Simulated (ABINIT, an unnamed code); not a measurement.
**ZrSe2 (P-3m1): G0W0 on several meshes in ABINIT**

How does the mesh move the gap of ZrSe2 (P-3m1)?

Program: ABINIT 10.8.3. Level of theory: PBE and many-body steps on it, plane waves. Results are calculated unless marked as measured.

## (1) Starting point

Symmetry: P-3m1, No. 164, trigonal system. Conventional cell: a = 3.766 Å, b = 3.766 Å, c = 6.150 Å, α = 90.00°, β = 90.00°, γ = 120.00°. Zr has 6 Se at 2.69 Å nearest. Nearest to Se lie 3 Zr at 2.69 Å. Farther neighbours and most contacts between anions are not listed.

 The runs that relaxed it are not among those shown.

## (2) Empty states on the mesh, 3×3×2 mesh, 515 bands

This step: ABINIT 10.8.3; DFT, PBE, plane waves, norm-conserving pseudopotentials.

The sums over transitions need many empty states on a uniform mesh; this step solves for them.

The input, run.abi:

```
acell 3*1.0 Angstrom
rprim 
  3.765999999623 0.000000000087 0.000000000000
  -1.882999999887 3.261451670282 0.000000000000
  0.000000000000 0.000000000000 6.150000000000
ntypat 2
znucl 40 34
natom 3
typat 1 2 2
xred 
  -0.000000000000 -0.000000000000 0.000000000000
  0.666666666667 0.333333333333 0.741954167904
  0.333333333333 0.666666666667 0.258045832096
pp_dirpath "pseudos"
pseudos "Zr.upf, Se.upf"
ecut 39
ngkpt 3 3 2
nshiftk 1
shiftk 0 0 0
kptopt 1
chksymbreak 0
irdden 1
istwfk *1
nband 515
prtvol 0
optdriver 6
gwr_task "HDIAGO"
paral_kgb 0
occopt 1
indata_prefix "in"
outdata_prefix "out"
tmpdata_prefix "tmp"
```

On the command line:

```sh
$ OMP_NUM_THREADS=1 mpirun -n 8 abinit run.abi > log
```

The program printed:

```text
.Version 10.8.3 of ABINIT. v10.8.2 released Aug 2026.

 Symmetries : space group P-3 m 1 (#164); Bravais hP (primitive hexag.)
[... echo of the input left out ...]
== DATASET  1 ==================================================================
-   mpi_nproc: 8, omp_nthreads: 1 (-1 if OMP is not activated)

--- !DatasetInfo
iteration_state: {dtset: 1, }
dimensions: {natom: 3, nkpt: 6, mband: 515, nsppol: 1, nspinor: 1, nspden: 1, mpw: 5958, }
cutoff_energies: {ecut:  39.0, pawecutdg:  -1.0, }
[...]
Indirect band gap semiconductor
 Fundamental gap:     0.472 (eV)
   VBM:     5.361 (eV) at k: [ 0.0000E+00,  0.0000E+00,  0.0000E+00]
   CBM:     5.833 (eV) at k: [ 3.3333E-01,  0.0000E+00,  5.0000E-01]
 Direct gap:         1.017 (eV) at k: [ 0.0000E+00,  0.0000E+00,  0.0000E+00]

== END DATASET(S) ==============================================================
================================================================================

 -outvars: echo values of variables after computation  --------
           etotal      0.0000000000E+00
            nband         515
             nkpt           6
          spgroup         164
 [... the other variables as echoed above ...]

 Calculation completed.
```

Wall time 1.9 min (8 MPI ranks of Arm Neoverse V2, shared host); peak memory 14 GiB; 15 min of CPU time.

Numbers from this step:

```yaml
gap: 0.4718 eV
k_of_the_valence_top: 0, 0, 0
k_of_the_conduction_bottom: 0.3333, 0, 0.5
least_direct_gap: 1.017 eV
k_points_computed: 6
lowest_point_of_the_top_converged_band_above_the_valence_top: 187.6945 eV
```

On this mesh the gap is 0.472 eV.

The density comes from a self-consistent run that is not shown.

## (3) Screening, 3×3×2 mesh, 219 bands, screening to 176.9 eV

The RPA dielectric matrix is built and inverted for each q.

This step: RPA screening on PBE, plane waves, norm-conserving pseudopotentials.

Changes to run.abi since step 2:

```diff
@@ -21,10 +21,11 @@
 chksymbreak 0
-irdden 1
 istwfk *1
-nband 515
-prtvol 0
-optdriver 6
-gwr_task "HDIAGO"
-paral_kgb 0
 occopt 1
+irdwfk 1
+optdriver 3
+nband 219
+ecuteps 6.5
+inclvkb 2
+awtr 1
+symchi 1
 indata_prefix "in"
```

The program printed:

```text
.Version 10.8.3 of ABINIT. v10.8.2 released Aug 2026.

 Symmetries : space group P-3 m 1 (#164); Bravais hP (primitive hexag.)
[... echo of the input left out ...]
== DATASET  1 ==================================================================
-   mpi_nproc: 8, omp_nthreads: 1 (-1 if OMP is not activated)

--- !DatasetInfo
iteration_state: {dtset: 1, }
dimensions: {natom: 3, nkpt: 6, mband: 219, nsppol: 1, nspinor: 1, nspden: 1, mpw: 5958, }
cutoff_energies: {ecut:  39.0, pawecutdg:  -1.0, }
electrons: {nelect:   4.40000000E+01, charge:   0.00000000E+00, occopt:   1.00000000E+00, tsmear:   1.00000000E-02, }

 SCREENING: Calculation of the susceptibility and dielectric matrices

 Based on a program developped by R.W. Godby, V. Olevano, G. Onida, and L. Reining.
 Incorporated in ABINIT by V. Olevano, G.-M. Rignanese, and M. Torrent.
.Using double precision arithmetic ; gwpc =  8

[... cell and pseudopotentials left out ...]
--------------------------------------------------------------------------------

 ==== K-mesh for the wavefunctions ====
 Number of points in the irreducible wedge :     6
[... list of points left out ...]
 Together with 12 symmetry operations and time-reversal symmetry
 yields    18 points in the full Brillouin Zone.

 ==== Q-mesh for the screening function ====
 Number of points in the irreducible wedge :     6
[... list of points left out ...]
 Together with 12 symmetry operations and time-reversal symmetry
 yields    18 points in the full Brillouin Zone.

 setmesh: FFT mesh size selected  =    25x   25x   45
          total number of points  =        28125

 vcoul_init : cutoff-mode = AUXILIARY_FUNCTION
 q-points for optical limit:   1
     1)      0.000010    0.000020    0.000030

- screening: taking advantage of time-reversal symmetry
- Maximum band index for partially occupied states nbvw = 22
- Remaining bands to be divided among processors   nbcw = 197
- Number of bands treated by each node ~24

 Number of electrons calculated from density =   44.0000; Expected =   44.0000
 average of density, n =  0.086316
 r_s =    1.4037
 omega_plasma =   28.3400 [eV]

 calculating chi0 at frequencies [eV] :
  1    0.000000E+00    0.000000E+00
  2    0.000000E+00    2.834004E+01

--------------------------------------------------------------------------------
  q-point number  1        q = ( 0.000000, 0.000000, 0.000000) [r.l.u.]
--------------------------------------------------------------------------------
[... chi0 elements left out ...]
 For q-point:  0.000010 0.000020 0.000030
  dielectric constant =  33.1680
  dielectric constant without local fields =  38.2726

  Average fulfillment of the sum rule on Im[epsilon] for q-point    1 :     75.44  [%]
[... wings left out ...]
  q-point number  2        q = ( 0.333333, 0.000000, 0.000000) [r.l.u.]
--------------------------------------------------------------------------------
[... chi0 elements left out ...]
  Average fulfillment of the sum rule on Im[epsilon] for q-point    2 :     79.48  [%]

 [... 4 further q-points ...]
```

Run time: 30 s. Hardware: 8 MPI ranks; peak memory 1.9 GiB; 4 min of CPU time.

Numbers from this step:

```
ε∞ with local fields, on this mesh, along the program's q direction : 33.17
the same without local fields                                       : 38.27
plasma frequency                                                    : 28.34 eV
plane waves in the screening matrix                                 : 391
```

Local fields lower ε∞ by 13 %. On a Γ-centred mesh this coarse the value itself is usually too large, while a short band sum pulls it down.

## (4) 3×3×2

The self-energy is evaluated for the states that the input lists, and the levels follow from it, in one-shot runs by the linearised quasiparticle equation.

This step: G0W0 on PBE, plane waves, norm-conserving pseudopotentials.

Changes to run.abi since step 3:

```diff
@@ -24,8 +24,17 @@
 irdwfk 1
-optdriver 3
+optdriver 4
 nband 219
+gwcalctyp 0
+ecutsigx 39
+symsigma 1
+nkptgw 2
+kptgw 
+  0.0000000000 0.0000000000 0.0000000000
+  0.3333333333 0.0000000000 0.5000000000
+bdgw 
+  20 24
+  21 24
 ecuteps 6.5
-inclvkb 2
-awtr 1
-symchi 1
+irdscr 1
+ppmodel 1
 indata_prefix "in"
```

The program printed:

```text
.Version 10.8.3 of ABINIT. v10.8.2 released Aug 2026.

 Symmetries : space group P-3 m 1 (#164); Bravais hP (primitive hexag.)
[... echo of the input left out ...]
== DATASET  1 ==================================================================
-   mpi_nproc: 8, omp_nthreads: 1 (-1 if OMP is not activated)

--- !DatasetInfo
iteration_state: {dtset: 1, }
dimensions: {natom: 3, nkpt: 6, mband: 219, nsppol: 1, nspinor: 1, nspden: 1, mpw: 5958, }
cutoff_energies: {ecut:  39.0, pawecutdg:  -1.0, }
electrons: {nelect:   4.40000000E+01, charge:   0.00000000E+00, occopt:   1.00000000E+00, tsmear:   1.00000000E-02, }

 SIGMA: Calculation of the GW corrections

 Based on a program developped by R.W. Godby, V. Olevano, G. Onida, and L. Reining.
 Incorporated in ABINIT by V. Olevano, G.-M. Rignanese, and M. Torrent.
.Using double precision arithmetic ; gwpc =  8

[... cell and pseudopotentials left out ...]
--------------------------------------------------------------------------------

 ==== K-mesh for the wavefunctions ====
 Number of points in the irreducible wedge :     6
[... list of points left out ...]
 Together with 12 symmetry operations and time-reversal symmetry
 yields    18 points in the full Brillouin Zone.

 ==== Q-mesh for screening function ====
 Number of points in the irreducible wedge :     6
[... list of points left out ...]
 Together with 12 symmetry operations and time-reversal symmetry
 yields    18 points in the full Brillouin Zone.

 vcoul_init : cutoff-mode = AUXILIARY_FUNCTION
 q-points for optical limit:   1
     1)      0.000010    0.000020    0.000030
 setmesh: FFT mesh size selected  =    36x   36x   72
          total number of points  =        93312

 Number of electrons calculated from density =   44.0000; Expected =   44.0000
 average of density, n =  0.086316
 r_s =    1.4037
 omega_plasma =   28.3400 [eV]

 === KS Band Gaps ===
  >>>> For spin  1
   Minimum direct gap =   1.0175 [eV], located at k-point      :   0.0000  0.0000  0.0000
   Fundamental gap    =   0.4718 [eV], Top of valence bands at :   0.0000  0.0000  0.0000
                                       Bottom of conduction at :   0.3333  0.0000  0.5000
 SIGMA fundamental parameters:
 PLASMON POLE MODEL  1
 number of plane-waves for SigmaX                 5907
 number of plane-waves for SigmaC and W            391
 number of plane-waves for wavefunctions          5907
 number of bands                                   219
 number of independent spin polarizations            1
 number of spinorial components                      1
 number of k-points in IBZ                           6
 number of q-points in IBZ                           6
 number of symmetry operations                      12
 number of k-points in BZ                           18
 number of q-points in BZ                           18
 number of frequencies for dSigma/dE                 9
 frequency step for dSigma/dE [eV]                0.25
 number of omega for Sigma on real axis              0
 max omega for Sigma on real axis  [eV]           0.00
 zcut for avoiding poles [eV]                     0.10

 EPSILON^-1 parameters (SCR file):
 dimension of the eps^-1 matrix on file            391
 dimension of the eps^-1 matrix used               391
 number of plane-waves for wavefunctions          5907
 number of bands                                   219
 number of q-points in IBZ                           6
 number of frequencies                               2
 number of real frequencies                          1
 number of imag frequencies                          1

 matrix elements of self-energy operator (all in [eV])

 Perturbative Calculation

--- !SelfEnergy_ee
iteration_state: {dtset: 1, }
kpoint     : [   0.000,    0.000,    0.000, ]
spin       : 1
KS_gap     :    1.017
QP_gap     :    2.527
Delta_QP_KS:    1.509
data: !SigmaeeData |
     Band     E0 <VxcDFT>   SigX SigC(E0)      Z dSigC/dE  Sig(E)    E-E0       E
       20   5.323 -14.283 -17.553   1.896   0.788  -0.269 -15.365  -1.083   4.240
       21   5.323 -14.283 -17.553   1.896   0.788  -0.269 -15.365  -1.083   4.240
       22   5.361 -14.154 -17.165   1.712   0.787  -0.270 -15.177  -1.023   4.339
       23   6.379 -13.953  -8.204  -5.127   0.781  -0.280 -13.467   0.486   6.865
       24   6.379 -13.953  -8.204  -5.127   0.781  -0.280 -13.467   0.486   6.865

--- !SelfEnergy_ee
iteration_state: {dtset: 1, }
kpoint     : [   0.333,    0.000,    0.500, ]
spin       : 1
KS_gap     :    1.575
QP_gap     :    2.760
Delta_QP_KS:    1.185
data: !SigmaeeData |
     Band     E0 <VxcDFT>   SigX SigC(E0)      Z dSigC/dE  Sig(E)    E-E0       E
       21   4.146 -13.339 -16.552   1.981   0.784  -0.276 -14.304  -0.965   3.180
       22   4.258 -13.675 -16.777   1.894   0.785  -0.275 -14.622  -0.948   3.310
       23   5.833 -13.008  -8.243  -4.464   0.788  -0.269 -12.771   0.237   6.070
       24   7.752 -14.875  -8.837  -5.476   0.769  -0.301 -14.443   0.432   8.184

== END DATASET(S) ==============================================================
================================================================================

 -outvars: echo values of variables after computation  --------
           etotal      0.0000000000E+00
            nband         219
             nkpt           6
          spgroup         164
 [... the other variables as echoed above ...]

 Calculation completed.
```

Elapsed: 16 s, on 8 MPI ranks; peak memory 1.8 GiB; 2.1 min of CPU time.

Numbers from this step:

* G0W0 gap on the points computed: 1.731 eV
* starting gap on the mesh: 0.4718 eV
* k of the valence top: 0, 0, 0
* k of the conduction bottom: 0.3333, 0, 0.5
* Z at the valence top: 0.787
* Z at the conduction bottom: 0.788
* least direct G0W0 gap on the computed points: 2.526 eV

The gap on the mesh goes from 0.47 eV to 1.73 eV, a correction of +1.26 eV.

## (5) Empty states on the mesh, 6×6×4 mesh, 227 bands

This step: DFT, PBE, plane waves, norm-conserving pseudopotentials.

Changes to run.abi since step 4:

```diff
@@ -16,3 +16,3 @@
 ecut 39
-ngkpt 3 3 2
+ngkpt 6 6 4
 nshiftk 1
@@ -21,20 +21,10 @@
 chksymbreak 0
+irdden 1
 istwfk *1
+nband 227
+prtvol 0
+optdriver 6
+gwr_task "HDIAGO"
+paral_kgb 0
 occopt 1
-irdwfk 1
-optdriver 4
-nband 219
-gwcalctyp 0
-ecutsigx 39
-symsigma 1
-nkptgw 2
-kptgw 
-  0.0000000000 0.0000000000 0.0000000000
-  0.3333333333 0.0000000000 0.5000000000
-bdgw 
-  20 24
-  21 24
-ecuteps 6.5
-irdscr 1
-ppmodel 1
 indata_prefix "in"
```

The program printed:

```text
[banner, memory and clock lines left out]
.Version 10.8.3 of ABINIT. v10.8.2 released Aug 2026.

 Symmetries : space group P-3 m 1 (#164); Bravais hP (primitive hexag.)
[... echo of the input left out ...]
== DATASET  1 ==================================================================
-   mpi_nproc: 8, omp_nthreads: 1 (-1 if OMP is not activated)

--- !DatasetInfo
iteration_state: {dtset: 1, }
dimensions: {natom: 3, nkpt: 24, mband: 227, nsppol: 1, nspinor: 1, nspden: 1, mpw: 5958, }
cutoff_energies: {ecut:  39.0, pawecutdg:  -1.0, }
[...]
Integrated=    4.4000E+01

 === KS gaps after direct diagonalization ===
 Indirect band gap semiconductor
 Fundamental gap:     0.190 (eV)
   VBM:     5.361 (eV) at k: [ 0.0000E+00,  0.0000E+00,  0.0000E+00]
   CBM:     5.552 (eV) at k: [ 5.0000E-01,  0.0000E+00,  5.0000E-01]
 Direct gap:         1.017 (eV) at k: [ 0.0000E+00,  0.0000E+00,  0.0000E+00]

== END DATASET(S) ==============================================================

 -outvars: echo values of variables after computation  --------
           etotal      0.0000000000E+00
            nband         227
             nkpt          24
          spgroup         164
 [... the other variables as echoed above ...]

 Calculation completed.
```

Elapsed: 7.1 min, on 8 MPI ranks; peak memory 16 GiB; 57 min of CPU time.

This step gave:

* gap: 0.1903 eV
* k of the valence top: 0, 0, 0
* k of the conduction bottom: 0.5, 0, 0.5
* least direct gap: 1.017 eV
* k points computed: 24
* lowest point of the top converged band, above the valence top: 98.2936 eV

On this mesh the gap is 0.190 eV.

## (6) Screening, 6×6×4 mesh, 219 bands, screening to 176.9 eV

This step: RPA screening on PBE, plane waves, norm-conserving pseudopotentials.

Changes to run.abi since step 5:

```diff
@@ -21,10 +21,11 @@
 chksymbreak 0
-irdden 1
 istwfk *1
-nband 227
-prtvol 0
-optdriver 6
-gwr_task "HDIAGO"
-paral_kgb 0
 occopt 1
+irdwfk 1
+optdriver 3
+nband 219
+ecuteps 6.5
+inclvkb 2
+awtr 1
+symchi 1
 indata_prefix "in"
```

The program printed:

```text
.Version 10.8.3 of ABINIT. v10.8.2 released Aug 2026.

 Symmetries : space group P-3 m 1 (#164); Bravais hP (primitive hexag.)
[... echo of the input left out ...]
== DATASET  1 ==================================================================
-   mpi_nproc: 8, omp_nthreads: 1 (-1 if OMP is not activated)

--- !DatasetInfo
iteration_state: {dtset: 1, }
dimensions: {natom: 3, nkpt: 24, mband: 219, nsppol: 1, nspinor: 1, nspden: 1, mpw: 5958, }
cutoff_energies: {ecut:  39.0, pawecutdg:  -1.0, }
electrons: {nelect:   4.40000000E+01, charge:   0.00000000E+00, occopt:   1.00000000E+00, tsmear:   1.00000000E-02, }

 SCREENING: Calculation of the susceptibility and dielectric matrices

 Based on a program developped by R.W. Godby, V. Olevano, G. Onida, and L. Reining.
 Incorporated in ABINIT by V. Olevano, G.-M. Rignanese, and M. Torrent.
.Using double precision arithmetic ; gwpc =  8

[... cell and pseudopotentials left out ...]
--------------------------------------------------------------------------------

 ==== K-mesh for the wavefunctions ====
 Number of points in the irreducible wedge :    24
[... list of points left out ...]
 Together with 12 symmetry operations and time-reversal symmetry
 yields   144 points in the full Brillouin Zone.

 ==== Q-mesh for the screening function ====
 Number of points in the irreducible wedge :    24
[... list of points left out ...]
 Together with 12 symmetry operations and time-reversal symmetry
 yields   144 points in the full Brillouin Zone.

 setmesh: FFT mesh size selected  =    25x   25x   45
          total number of points  =        28125

 vcoul_init : cutoff-mode = AUXILIARY_FUNCTION
 q-points for optical limit:   1
     1)      0.000010    0.000020    0.000030

- screening: taking advantage of time-reversal symmetry
- Maximum band index for partially occupied states nbvw = 22
- Remaining bands to be divided among processors   nbcw = 197
- Number of bands treated by each node ~24

 Number of electrons calculated from density =   44.0000; Expected =   44.0000
 average of density, n =  0.086316
 r_s =    1.4037
 omega_plasma =   28.3400 [eV]

 calculating chi0 at frequencies [eV] :
  1    0.000000E+00    0.000000E+00
  2    0.000000E+00    2.834004E+01

--------------------------------------------------------------------------------
  q-point number  1        q = ( 0.000000, 0.000000, 0.000000) [r.l.u.]
--------------------------------------------------------------------------------
[... chi0 elements left out ...]
 For q-point:  0.000010 0.000020 0.000030
  dielectric constant =  19.3446
  dielectric constant without local fields =  21.8863

  Average fulfillment of the sum rule on Im[epsilon] for q-point    1 :     75.66  [%]
[... wings left out ...]
  q-point number  2        q = ( 0.166667, 0.000000, 0.000000) [r.l.u.]
--------------------------------------------------------------------------------
[... chi0 elements left out ...]
  Average fulfillment of the sum rule on Im[epsilon] for q-point    2 :     85.06  [%]

 [... 22 further q-points ...]
```

Elapsed: 13 min, on 8 MPI ranks; peak memory 5.7 GiB.

Numbers from this step:

| Item | Value |
| --- | --- |
| ε∞ with local fields, on this mesh, along the program's q direction | 19.34 |
| the same without local fields | 21.89 |
| plasma frequency | 28.34 eV |
| plane waves in the screening matrix | 391 |

(Continued in part 2 of 2.)

[Paths, hosts, dates, memory and timing lines, banners, echoed tables and standing remarks are left out of the program output.]

[Logs are printed without paths, hosts, clocks, repeated set-up lines and the standing remarks that a program may print on its own settings, such as how far it seeks lower states.]

[Runs of the session that timed out or met a known fault of the program may be left out.]

[Hosts, paths, dates, database ids (printed as entryN), source tags and the programs' standing remarks are cut or masked in the printed files.]

[G0W0 gaps are taken among the corrected bands and points alone; a level outside them can change the order at an edge.]

[Where the unnamed code stands beside ABINIT at settings called matched, ABINIT's density can come from a denser mesh and the files from another edition; pairs whose starting gaps differed by over 0.03 eV were left out, so agreement reads better than it is.]
